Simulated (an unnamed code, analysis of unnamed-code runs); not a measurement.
# Can an added hole hop between O atoms in Na2MoO4 (Fd-3m)?

Question: does an added hole stay on the O atom where it is started in Na2MoO4 (Fd-3m), and if so, how high is the barrier for a hop to another O site nearby? Model: a cell of 56 host atoms.

Main program and level: unnamed code; plane-wave PAW DFT, PBEsol+U; relaxation of all atoms of a supercell at fixed charge in a uniform background.

### Step 1. Set-up

The cell holds 56 atoms: 16 Na, 8 Mo and 32 O. Its edges and angles: a = 9.086 Å, b = 9.086 Å, c = 9.086 Å, α = 90.0°, β = 90.0°, γ = 90.0°. It derives from Na2MoO4 (space group Fd-3m). Nearest the centre at fractional (0.387, 0.500, 0.500): Mo20 at 1.02 Å, O30 at 1.45 Å, O49 at 1.45 Å, O36 at 2.51 Å, O39 at 2.51 Å, Na2 at 2.87 Å, Na5 at 2.87 Å, O45 at 2.88 Å.

Hubbard terms: O p 6.0 eV. They were chosen, not fitted, to curb self-interaction in the shells named, the trial site's among them. The two sites are O30 and O49. The cell's shortest repeat is 9.1 Å.

### Step 2. The cell without the carrier

The neutral cell is relaxed first, from small random displacements, so that bond lengths and moments with the carrier can be set beside those of a relaxed cell without it.

Contents of neutral.relax/input.yaml:

```yaml
crystal:
  lattice:
    - [9.08573038, 0.0, 0.0]
    - [0.0, 9.08573038, 0.0]
    - [0.0, 0.0, 9.08573038]
  atoms:
    - { symbol: Na, position: [0.125, 0.125, 0.125] }
    - { symbol: Na, position: [0.125, 0.625, 0.625] }
    - { symbol: Na, position: [0.625, 0.125, 0.625] }
    - { symbol: Na, position: [0.625, 0.625, 0.125] }
    - { symbol: Na, position: [0.125, 0.375, 0.375] }
    - { symbol: Na, position: [0.125, 0.875, 0.875] }
    - { symbol: Na, position: [0.625, 0.375, 0.875] }
    - { symbol: Na, position: [0.625, 0.875, 0.375] }
    - { symbol: Na, position: [0.375, 0.375, 0.125] }
    - { symbol: Na, position: [0.375, 0.875, 0.625] }
    - { symbol: Na, position: [0.875, 0.375, 0.625] }
    - { symbol: Na, position: [0.875, 0.875, 0.125] }
    - { symbol: Na, position: [0.375, 0.125, 0.375] }
    - { symbol: Na, position: [0.375, 0.625, 0.875] }
    - { symbol: Na, position: [0.875, 0.125, 0.875] }
    - { symbol: Na, position: [0.875, 0.625, 0.375] }
    - { symbol: Mo, position: [0.0, 0.0, 0.5] }
    - { symbol: Mo, position: [0.0, 0.5, 0.0] }
    - { symbol: Mo, position: [0.5, 0.0, 0.0] }
    - { symbol: Mo, position: [0.5, 0.5, 0.5] }
    - { symbol: Mo, position: [0.25, 0.25, 0.75] }
    - { symbol: Mo, position: [0.25, 0.75, 0.25] }
    - { symbol: Mo, position: [0.75, 0.25, 0.25] }
    - { symbol: Mo, position: [0.75, 0.75, 0.75] }
    - { symbol: O, position: [0.362758, 0.362758, 0.862758] }
    - { symbol: O, position: [0.362758, 0.862758, 0.362758] }
    - { symbol: O, position: [0.862758, 0.362758, 0.362758] }
    - { symbol: O, position: [0.862758, 0.862758, 0.862758] }
    - { symbol: O, position: [0.387242, 0.112758, 0.112758] }
    - { symbol: O, position: [0.387242, 0.612758, 0.612758] }
    - { symbol: O, position: [0.887242, 0.112758, 0.612758] }
    - { symbol: O, position: [0.887242, 0.612758, 0.112758] }
    - { symbol: O, position: [0.112758, 0.112758, 0.387242] }
    - { symbol: O, position: [0.112758, 0.612758, 0.887242] }
    - { symbol: O, position: [0.612758, 0.112758, 0.887242] }
    - { symbol: O, position: [0.612758, 0.612758, 0.387242] }
    - { symbol: O, position: [0.112758, 0.387242, 0.112758] }
    - { symbol: O, position: [0.112758, 0.887242, 0.612758] }
    - { symbol: O, position: [0.612758, 0.387242, 0.612758] }
    - { symbol: O, position: [0.612758, 0.887242, 0.112758] }
    - { symbol: O, position: [0.137242, 0.137242, 0.862758] }
    - { symbol: O, position: [0.137242, 0.637242, 0.362758] }
    - { symbol: O, position: [0.637242, 0.137242, 0.362758] }
    - { symbol: O, position: [0.637242, 0.637242, 0.862758] }
    - { symbol: O, position: [0.137242, 0.362758, 0.637242] }
    - { symbol: O, position: [0.137242, 0.862758, 0.137242] }
    - { symbol: O, position: [0.637242, 0.362758, 0.137242] }
    - { symbol: O, position: [0.637242, 0.862758, 0.637242] }
    - { symbol: O, position: [0.387242, 0.387242, 0.387242] }
    - { symbol: O, position: [0.387242, 0.887242, 0.887242] }
    - { symbol: O, position: [0.887242, 0.387242, 0.887242] }
    - { symbol: O, position: [0.887242, 0.887242, 0.387242] }
    - { symbol: O, position: [0.362758, 0.137242, 0.637242] }
    - { symbol: O, position: [0.362758, 0.637242, 0.137242] }
    - { symbol: O, position: [0.862758, 0.137242, 0.137242] }
    - { symbol: O, position: [0.862758, 0.637242, 0.637242] }
basis:
  ecutwfc: 420
  xc_grid: 2
hamiltonian:
  xc: pbesol
  hubbard: { sites: [{ species: O, l: p, u_eff: 6.0 }] }
kpoints:
  mp_grid: { grid: [1, 1, 1] }
scf:
  occupations: { method: fermi_dirac, width: 0.01 }
  max_iter: 120
  lower_state_search: "off"
output:
  forces: true
relax:
  f_tol: 0.02
  max_steps: 70
  random_displacement: { amplitude: 0.04, seed: 2301 }
checkpoint:
  write: "../neutral.relax.run"
  compress: false
  write_wavefunctions: true
  write_every: 100000
```

Command:

```sh
> dft run input.yaml --threads 4 --pin off --max-ram 9420MiB --backend cpu --events-out ev --progress --plain --runs-dir out
```

Numbers of over 12 decimals in the logs are rounded to 6 here.

The log of the run:

```text
[... repeated set-up lines and file paths are left out, and long positions are rounded to six places ...]
Na: projections on atomic orbitals take those of the free atom [He] 2s2 2p6 3s1, of charge +0.00 (hamiltonian.pseudopotentials.projection_atoms); the dataset's partial waves leave at most 1.8e-8 of an orbital's norm unspanned inside its sphere
Mo: projections on atomic orbitals take those of the free atom [Ar 3d10] 4s2 4p6 4d5 5s1, of charge +0.00 (hamiltonian.pseudopotentials.projection_atoms); the dataset's partial waves leave at most 6.0e-6 of an orbital's norm unspanned inside its sphere
O: projections on atomic orbitals take those of the free atom [He] 2s2 2p4, of charge +0.00 (hamiltonian.pseudopotentials.projection_atoms); the dataset's partial waves leave at most 1.9e-8 of an orbital's norm unspanned inside its sphere
Engine: dft, aarch64-unknown-linux-gnu
Pseudopotentials: kind: paw
Pseudopotential: Na, paw, valence charge 9, recommended cutoff 420 eV (normal), Na.paw
Pseudopotential: Mo, paw, valence charge 14, recommended cutoff 420 eV (normal), Mo.paw
Pseudopotential: O, paw, valence charge 6, recommended cutoff 420 eV (normal), O.paw
Functional definition: PBEsol
  exchange = pbesol_x
  correlation = pbesol_c
Crystal: 56 atoms, lattice volume = 750.032 Å³
Basis set: ecut = 420 eV, 14771 PW (Γ), exchange–correlation on 128×128×128 points (8 copies of the dense FFT grid, shifted against one another)
Bands: 280, of which v1, the nominal top of the filled ones, is band 224 counted from 1 (223 counted from 0)
Symmetry: 1 space group operations
k-points: 1
[...]
atom  20  Mo    -0.00055650     0.00582158     0.00300272
  atom  21  Mo    -0.00289472    -0.00277497    -0.00058623
  [... 8 atoms left out ...]
  atom  30  O      0.00196762    -0.00041728    -0.00236571
  [... 5 atoms left out ...]
  atom  36  O      0.00018063    -0.00045257    -0.00279061
  [... 2 atoms left out ...]
  atom  39  O      0.00160269    -0.00177958    -0.00008892
  [... 2 atoms left out ...]
  atom  42  O      0.00107911     0.00110563     0.00041866
  [... 2 atoms left out ...]
  atom  45  O      0.00317956     0.00036526     0.00211199
  [... 3 atoms left out ...]
  atom  49  O     -0.00095562    -0.00187589    -0.00279005
[...]
max |Σ_I F_I| component: 1.51e-4 eV/Å
--- Band table (eV) ---
  k-point 0: bands = ["-57.4005", "-57.3946", "-57.3939", "-57.3934", [... 272 left out ...] "14.0758", "14.0762", "14.2795", "14.4339"]
Occupation matrices written to <dir>
--- Relaxed structure (4 steps of the walk, 4 accepted, 0 SCFs on fresh bases) ---
  F+E_penalty+E_count = -80692.21915188 eV   max|allowed force component| = 7.987e-3 eV/Å
  atoms:
    - { symbol: Na, position: [0.124779, 0.125246, 0.124439] }
    - { symbol: Na, position: [0.125134, 0.624708, 0.624762] }
[...]
- { symbol: Na, position: [0.125105, 0.374774, 0.374605] }
[...]
- { symbol: Mo, position: [0.500060, 0.499936, 0.499587] }
    - { symbol: Mo, position: [0.249799, 0.250004, 0.749386] }
[...]
- { symbol: O, position: [0.387888, 0.612098, 0.611757] }
[...]
- { symbol: O, position: [0.612280, 0.612122, 0.387516] }
[...]
- { symbol: O, position: [0.612178, 0.387761, 0.611766] }
    [... 2 atoms left out ...]
    - { symbol: O, position: [0.138027, 0.637735, 0.361734] }
    [... 2 atoms left out ...]
    - { symbol: O, position: [0.137574, 0.362112, 0.637196] }
    [... 3 atoms left out ...]
    - { symbol: O, position: [0.387910, 0.387831, 0.387382] }
    [... 7 atoms left out ...]
[key lines of the parts left out:]
SCF converged after 6 iterations
Free energy (F): -80692.219152 eV
Fermi energy:    4.938689 eV
```

The job ended after 26 s (4 threads of Arm Neoverse V1, shared host; peak memory 0.99 GiB; 92 s of CPU time).

The largest displacement from an ideal site is 0.012 Å.

### Step 3. The hole on the first site

The nearest neighbour or neighbours of the site start displaced and the site's starting moment is changed by the carrier's spin, since a carrier doesn't trap itself in the undistorted lattice.

Contents of A.relax/input.yaml:

```yaml
crystal:
  lattice:
    - [9.08573038, 0.0, 0.0]
    - [0.0, 9.08573038, 0.0]
    - [0.0, 0.0, 9.08573038]
  atoms:
    - { symbol: Na, position: [0.124779, 0.125246, 0.124439] }
    - { symbol: Na, position: [0.125134, 0.624708, 0.624762] }
    - { symbol: Na, position: [0.624787, 0.124875, 0.624555] }
    - { symbol: Na, position: [0.625053, 0.625142, 0.124624] }
    - { symbol: Na, position: [0.125105, 0.374774, 0.374605] }
    - { symbol: Na, position: [0.124941, 0.874829, 0.874713] }
    - { symbol: Na, position: [0.62515, 0.375317, 0.874493] }
    - { symbol: Na, position: [0.625037, 0.874793, 0.374874] }
    - { symbol: Na, position: [0.374886, 0.375183, 0.124231] }
    - { symbol: Na, position: [0.37469, 0.874994, 0.624334] }
    - { symbol: Na, position: [0.874975, 0.374874, 0.624401] }
    - { symbol: Na, position: [0.874795, 0.875455, 0.124842] }
    - { symbol: Na, position: [0.375146, 0.124993, 0.374119] }
    - { symbol: Na, position: [0.375272, 0.625377, 0.874413] }
    - { symbol: Na, position: [0.874922, 0.125005, 0.87448] }
    - { symbol: Na, position: [0.875356, 0.624866, 0.374496] }
    - { symbol: Mo, position: [5.4e-05, -0.000177, 0.499582] }
    - { symbol: Mo, position: [-2.0e-05, 0.500117, -0.000454] }
    - { symbol: Mo, position: [0.499893, 0.000243, -0.000526] }
    - { symbol: Mo, position: [0.512718, 0.487278, 0.48693] }
    - { symbol: Mo, position: [0.249799, 0.250004, 0.749386] }
    - { symbol: Mo, position: [0.250171, 0.749966, 0.249622] }
    - { symbol: Mo, position: [0.749956, 0.250026, 0.249535] }
    - { symbol: Mo, position: [0.750029, 0.750139, 0.749708] }
    - { symbol: O, position: [0.361942, 0.362192, 0.861478] }
    - { symbol: O, position: [0.362375, 0.862062, 0.361811] }
    - { symbol: O, position: [0.862118, 0.362175, 0.361708] }
    - { symbol: O, position: [0.862189, 0.86231, 0.861866] }
    - { symbol: O, position: [0.38767, 0.112402, 0.111619] }
    - { symbol: O, position: [0.387888, 0.612098, 0.611757], spin: 1.0 }
    - { symbol: O, position: [0.887876, 0.111993, 0.611678] }
    - { symbol: O, position: [0.887899, 0.612335, 0.111712] }
    - { symbol: O, position: [0.112184, 0.111996, 0.387398] }
    - { symbol: O, position: [0.11222, 0.612216, 0.887375] }
    - { symbol: O, position: [0.612061, 0.112387, 0.887315] }
    - { symbol: O, position: [0.61228, 0.612122, 0.387516] }
    - { symbol: O, position: [0.112055, 0.387872, 0.111688] }
    - { symbol: O, position: [0.112182, 0.887658, 0.611769] }
    - { symbol: O, position: [0.612178, 0.387761, 0.611766] }
    - { symbol: O, position: [0.612075, 0.888168, 0.111649] }
    - { symbol: O, position: [0.137654, 0.137896, 0.861614] }
    - { symbol: O, position: [0.138027, 0.637735, 0.361734] }
    - { symbol: O, position: [0.637851, 0.137794, 0.361678] }
    - { symbol: O, position: [0.637798, 0.638026, 0.861889] }
    - { symbol: O, position: [0.137574, 0.362112, 0.637196] }
    - { symbol: O, position: [0.137994, 0.862178, 0.137588] }
    - { symbol: O, position: [0.637778, 0.362198, 0.137444] }
    - { symbol: O, position: [0.637918, 0.862272, 0.6375] }
    - { symbol: O, position: [0.38791, 0.387831, 0.387382] }
    - { symbol: O, position: [0.387809, 0.888024, 0.887317] }
    - { symbol: O, position: [0.887709, 0.388027, 0.88744] }
    - { symbol: O, position: [0.887894, 0.887672, 0.387403] }
    - { symbol: O, position: [0.361971, 0.13783, 0.637271] }
    - { symbol: O, position: [0.362317, 0.637858, 0.137359] }
    - { symbol: O, position: [0.862128, 0.137878, 0.137341] }
    - { symbol: O, position: [0.862097, 0.637902, 0.637573] }
total_charge: 1
basis:
  ecutwfc: 420
  xc_grid: 2
hamiltonian:
  xc: pbesol
  hubbard: { sites: [{ species: O, l: p, u_eff: 6.0 }] }
kpoints:
  mp_grid: { grid: [1, 1, 1] }
magnetization:
  spin_polarized: true
  initial_magnetization: 1
  spin_locking: { lock_magnetization: hard }
scf:
  occupations: { method: fermi_dirac, width: 0.01 }
  max_iter: 120
  lower_state_search: "off"
output:
  forces: true
relax:
  f_tol: 0.015
  max_steps: 70
  escape_saddle: false
checkpoint:
  write: "../A.relax.run"
  compress: false
  write_wavefunctions: true
  write_every: 100000
```

The log of the run:

```text
[...]
Crystal: 56 atoms, lattice volume = 750.032 Å³
Basis set: ecut = 420 eV, 14771 PW (Γ), exchange–correlation on 128×128×128 points (8 copies of the dense FFT grid, shifted against one another)
Bands: 280, of which v1, the nominal top of the filled ones, is band 224 counted from 1 (223 counted from 0)
Symmetry: 1 space group operations
[...]
k-points: 1
[...]
Starting moments: Σ|m| = 1 μB on 1 of 56 sites
[...]
SCF iter   1: F=—  HF=-80740.188462 eV  |F-HF|=—  |Δ(HF+E_count)|=         —  Δρ=6.55e-2 (↑6.55e-2 ↓6.55e-2)  dr2=2.26e2  dr2_m=8.61e-2  M=1.000 μB ∫|m|=1.158 μB  β_m=0.30  ethr=3.10e-3  ⟨swp⟩=6.0  Hψ=1952  notcnv=0  defer=17
[...]
spin=Collinear: Kerker preconditioning applied to the charge; magnetization (m = ρ↑ − ρ↓) channel mixes plain (no charge-response kernel on spin).
SCF iter   2: F=—  HF=-80718.596165 eV  |F-HF|=—  |Δ(HF+E_count)|=    2.16e1  Δρ=4.18e-2 (↑4.11e-2 ↓4.18e-2)  dr2=1.08e2  dr2_m=1.32e-1  M=1.000 μB ∫|m|=1.194 μB  β_m=0.53  ethr=3.10e-3  ⟨swp⟩=3.0  Hψ=1026  notcnv=0  defer=94
[...]
SCF iter  13: F=-80695.337743 eV  HF=-80695.337743 eV  |F-HF|=2.73e-7  |Δ(HF+E_count)|=   9.81e-7  Δρ=7.81e-6 (↑4.72e-6 ↓7.81e-6)  dr2=5.61e-7  dr2_m=1.51e-7  M=1.000 μB ∫|m|=1.254 μB  ethr=5.04e-10  ⟨swp⟩=1.0  Hψ=1426  notcnv=0
SCF 1 converged in 13 iterations: F = -80695.337743 eV  dr2 = 5.61e-7
[...]
relax step   1: F+E_penalty+E_count = -80695.33774256 eV  Δ(F+E_penalty+E_count) = +0.000e0 eV  max|allowed force component| = 1.332e0 eV/Å  Δτ_max = 0.0000 Å  (13 SCF iters, dr2 threshold 5.63e-6 eV, accepted)
[...]
relax step   2: F+E_penalty+E_count = -80695.74046493 eV  Δ(F+E_penalty+E_count) = -4.027e-1 eV  max|allowed force component| = 4.883e-1 eV/Å  Δτ_max = 0.1122 Å  (7 SCF iters, dr2 threshold 1.00e-4 eV, accepted)
relax step   3: F+E_penalty+E_count = -80695.78990845 eV  Δ(F+E_penalty+E_count) = -4.944e-2 eV  max|allowed force component| = 1.398e-1 eV/Å  Δτ_max = 0.0294 Å  (6 SCF iters, dr2 threshold 1.49e-5 eV, accepted)
relax step   4: F+E_penalty+E_count = -80695.80334419 eV  Δ(F+E_penalty+E_count) = -1.344e-2 eV  max|allowed force component| = 2.530e-2 eV/Å  Δτ_max = 0.0320 Å  (8 SCF iters, dr2 threshold 1.60e-6 eV, accepted)
SCF iter   1: F=—  HF=-80695.802162 eV  |F-HF|=—  |Δ(HF+E_count)|=         —  Δρ=3.81e-4 (↑2.61e-4 ↓3.81e-4)  dr2=1.28e-3  dr2_m=1.65e-4  M=1.000 μB ∫|m|=1.242 μB  β_m=0.30  ethr=2.90e-6  ⟨swp⟩=5.5  Hψ=1414  notcnv=0  defer=94
[...]
SCF iter  16: F=-80695.803818 eV  HF=-80695.803818 eV  |F-HF|=4.76e-9  |Δ(HF+E_count)|=   3.19e-7  Δρ=9.49e-7 (↑3.66e-7 ↓9.49e-7)  dr2=2.85e-9  dr2_m=2.26e-9  M=1.000 μB ∫|m|=1.242 μB  ethr=1.55e-12  ⟨swp⟩=1.0  Hψ=1944  notcnv=0
SCF 5 converged in 16 iterations: F = -80695.803818 eV  dr2 = 2.85e-9
relax step   5: F+E_penalty+E_count = -80695.80381832 eV  Δ(F+E_penalty+E_count) = -4.741e-4 eV  max|allowed force component| = 1.409e-2 eV/Å  Δτ_max = 0.0053 Å  (16 SCF iters, accepted)
NSCF: frozen V_eff on 1 k-points
[...]
SCF converged after 16 iterations
Stability checked in part: among states of this total moment the steps that led to this state did not find it unstable. No probe was made; neither looks for a lower state of another moment (fixed_total_moment; see scf.lower_state_search)
Magnetization: 1.0000 μB (224.0000 up, 223.0000 down)
Absolute magnetization: 1.2426 μB (∫|ρ↑−ρ↓|, with the PAW one-centre terms)
[...]
Per-site moments (μB) at R_I (Å): [(-9.360863294213258e-6, 0.985218), (-0.00040464, 0.956916), (-1.653763674923892e-5, 0.973882), [... 53 left out ...]
Free energy (F): -80695.803818 eV
[...]
Internal energy: -80695.803818 eV  (E = F + TS)
E sigma→0 (E₀):  -80695.803818 eV
Fermi energy:    3.770078 (↑ 4.513743, ↓ 3.767061) eV
[...]
--- Forces (eV/Å), atoms counted from 1 ---
  atom   1  Na     0.00082998     0.00110664     0.00178064
  atom   2  Na     0.00465551     0.00286388     0.00070398
  [... 2 atoms left out ...]
  atom   5  Na     0.00011201     0.00280442     0.00212761
  [... 14 atoms left out ...]
  atom  20  Mo     0.00261551     0.00667115     0.00944123
  atom  21  Mo    -0.00626909     0.00187913     0.01233848
  [... 8 atoms left out ...]
  atom  30  O      0.00208937    -0.00343885    -0.00314711
  [... 5 atoms left out ...]
  atom  36  O      0.00271347     0.00667221    -0.00272886
  [... 2 atoms left out ...]
  atom  39  O      0.00296700    -0.00418606     0.00476703
  [... 2 atoms left out ...]
  atom  42  O     -0.00162305    -0.00309280    -0.00076056
  [... 2 atoms left out ...]
  atom  45  O      0.00047515     0.00040665    -0.00264429
  [... 3 atoms left out ...]
  atom  49  O     -0.00844137    -0.00666405    -0.00588524
  [... 7 atoms left out ...]
  max |Σ_I F_I| component: 9.79e-5 eV/Å
--- Band table (eV) ---
[...]
Occupation matrices written to <dir>
--- Relaxed structure (5 steps of the walk, 5 accepted, 0 SCFs on fresh bases) ---
  F+E_penalty+E_count = -80695.80381832 eV   max|allowed force component| = 1.409e-2 eV/Å
  atoms:
    - { symbol: Na, position: [0.125304, 0.124944, 0.124348] }
    - { symbol: Na, position: [0.110146, 0.629232, 0.628400] }
    [... 2 atoms left out ...]
    - { symbol: Na, position: [0.119935, 0.371452, 0.370871] }
    [... 14 atoms left out ...]
    - { symbol: Mo, position: [0.505429, 0.490618, 0.490793] }
    - { symbol: Mo, position: [0.252378, 0.255843, 0.746288] }
    [... 8 atoms left out ...]
    - { symbol: O, position: [0.381568, 0.614435, 0.614483] }
    [... 5 atoms left out ...]
    - { symbol: O, position: [0.612902, 0.605554, 0.384144] }
    [... 2 atoms left out ...]
    - { symbol: O, position: [0.613354, 0.383818, 0.605122] }
    [... 2 atoms left out ...]
    - { symbol: O, position: [0.141483, 0.632781, 0.366815] }
    [... 2 atoms left out ...]
    - { symbol: O, position: [0.141808, 0.367690, 0.632198] }
    [... 3 atoms left out ...]
    - { symbol: O, position: [0.394443, 0.381730, 0.381676] }
    [... 7 atoms left out ...]
```

Wall time 76 s (4 threads); peak memory 1.5 GiB; 4.8 min of CPU time.

The steps of the relaxation:

```csv
step,energy less that of the first step (eV),largest force component (eV/Å)
1,0.0000,1.3320
2,-0.4027,0.4883
3,-0.4522,0.1398
4,-0.4656,0.0253
5,-0.4661,0.0141
```

The atoms that moved most (Å):

```csv
atom,dx,dy,dz,length
Na10,-0.037,0.156,0.074,0.176
Na14,-0.038,0.069,0.154,0.173
Na2,-0.136,0.041,0.033,0.146
O25,0.038,0.096,-0.078,0.130
O26,0.033,-0.079,0.096,0.128
O49,0.059,-0.055,-0.052,0.096
Na13,-0.006,-0.079,-0.024,0.082
O53,0.033,0.068,-0.032,0.082
```

The moves above count from the input, in which the site's nearest neighbours were already displaced; the distances below compare with the cell without the carrier.

Distances from O30 without and with the hole:

```csv
atom,without (Å),with (Å)
Mo20,1.77,1.95
Na14,2.39,2.52
Na2,2.39,2.47
Na10,2.39,2.53
```

The largest changes of the moments are 0.78 μB on O30, 0.05 μB on O36 and 0.04 μB on O39. The largest part sits on the chosen site.

(Continued in part 2 of 2.)

[Logs are printed without paths, hosts, clocks, repeated set-up lines and the standing remarks that a program may print on its own settings, such as how far it seeks lower states.]

[Hosts, paths, dates, database ids (printed as entryN), source tags and the programs' standing remarks are cut or masked in the printed files.]
